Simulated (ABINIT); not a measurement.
BaO (Fm-3m), treated twice.

The database entry behind the starting cell differs from later determinations by our own check (about 0.7 % short), so it need not match the best structure at ambient conditions.

```cif
data_structure
_symmetry_space_group_name_H-M 'P 1'
_symmetry_Int_Tables_number 1
_cell_length_a 3.8891
_cell_length_b 3.8891
_cell_length_c 3.8891
_cell_angle_alpha 60.000
_cell_angle_beta 60.000
_cell_angle_gamma 60.000
_cell_volume 41.59
loop_
_atom_site_label
_atom_site_type_symbol
_atom_site_fract_x
_atom_site_fract_y
_atom_site_fract_z
_atom_site_occupancy
Ba1 Ba 0.00000 0.00000 0.00000 1
O2 O 0.50000 0.50000 0.50000 1
```

The cell and positions come from the Crystallography Open Database and are kept as given unless a step says otherwise. Spin-orbit coupling is left out unless a run names it.

The first (ABINIT, G0W0 on PBE, norm-conserving files, 4×4×4 mesh, 75 bands, screening to 136.1 eV, Godby-Needs plasmon pole) moved the gap on the mesh from 1.94 eV to 2.81 eV.

Question: What gap does the second give (ABINIT, self-consistent COHSEX on PBE, norm-conserving files, 4×4×4 mesh, 75 bands, screening to 136.1 eV, static, carried to self-consistency)?

4.68 eV, that is +1.87 eV from the first. The static self-energy lacks the factor Z, and iterating it weakens the screening, so it overshoots.

The 4×4×4 mesh is coarse for this cell, which bears on the long-range parts of exchange and screening.

In the updated screening the q = 0 part is built from Kohn-Sham bands under a rigid shift, the other q from the quasiparticle levels.

Measured cost of this study's runs, whether or not they are used above (ABINIT, PBE, BaO, 2 atoms, cutoff 36 Ha), all on 8 MPI ranks of Intel Xeon 6975P-C (Granite Rapids), shared host:

| run | k-mesh | bands | screening cutoff | frequencies | runs | wall time |
| --- | --- | --- | --- | --- | --- | --- |
| SCF | 6×6×6 | – | – | – | 1 | 3.7 s |
| states at fixed density | 4×4×4 | 83 | – | – | 1 | 12 s |
| screening | 4×4×4 | 75 | 5 Ha | plasmon pole | 1 | 5.4 s |
| G0W0 self-energy | 4×4×4 | 75 | 5 Ha | plasmon pole | 1 | 3.4 s |
| self-consistent COHSEX self-energy, one cycle | 4×4×4 | 75 | 5 Ha | – | 7 | 15 s each |
| screening, one cycle | 4×4×4 | 75 | 5 Ha | – | 12 | 2.2 to 4.8 s each |

Each time is that of one step. Some steps read the files of earlier runs, which need not all be listed here.

[Paths, hosts, dates, memory and timing lines, banners, echoed tables and standing remarks are left out of the program output.]

[Logs are printed without paths, hosts, clocks, repeated set-up lines and the standing remarks that a program may print on its own settings, such as how far it seeks lower states.]

[Runs of the session that timed out or met a known fault of the program may be left out.]

[Hosts, paths, dates, database ids (printed as entryN), source tags and the programs' standing remarks are cut or masked in the printed files.]

[G0W0 gaps are taken among the corrected bands and points alone; a level outside them can change the order at an edge.]

[Where the unnamed code stands beside ABINIT at settings called matched, ABINIT's density can come from a denser mesh and the files from another edition; pairs whose starting gaps differed by over 0.03 eV were left out, so agreement reads better than it is.]
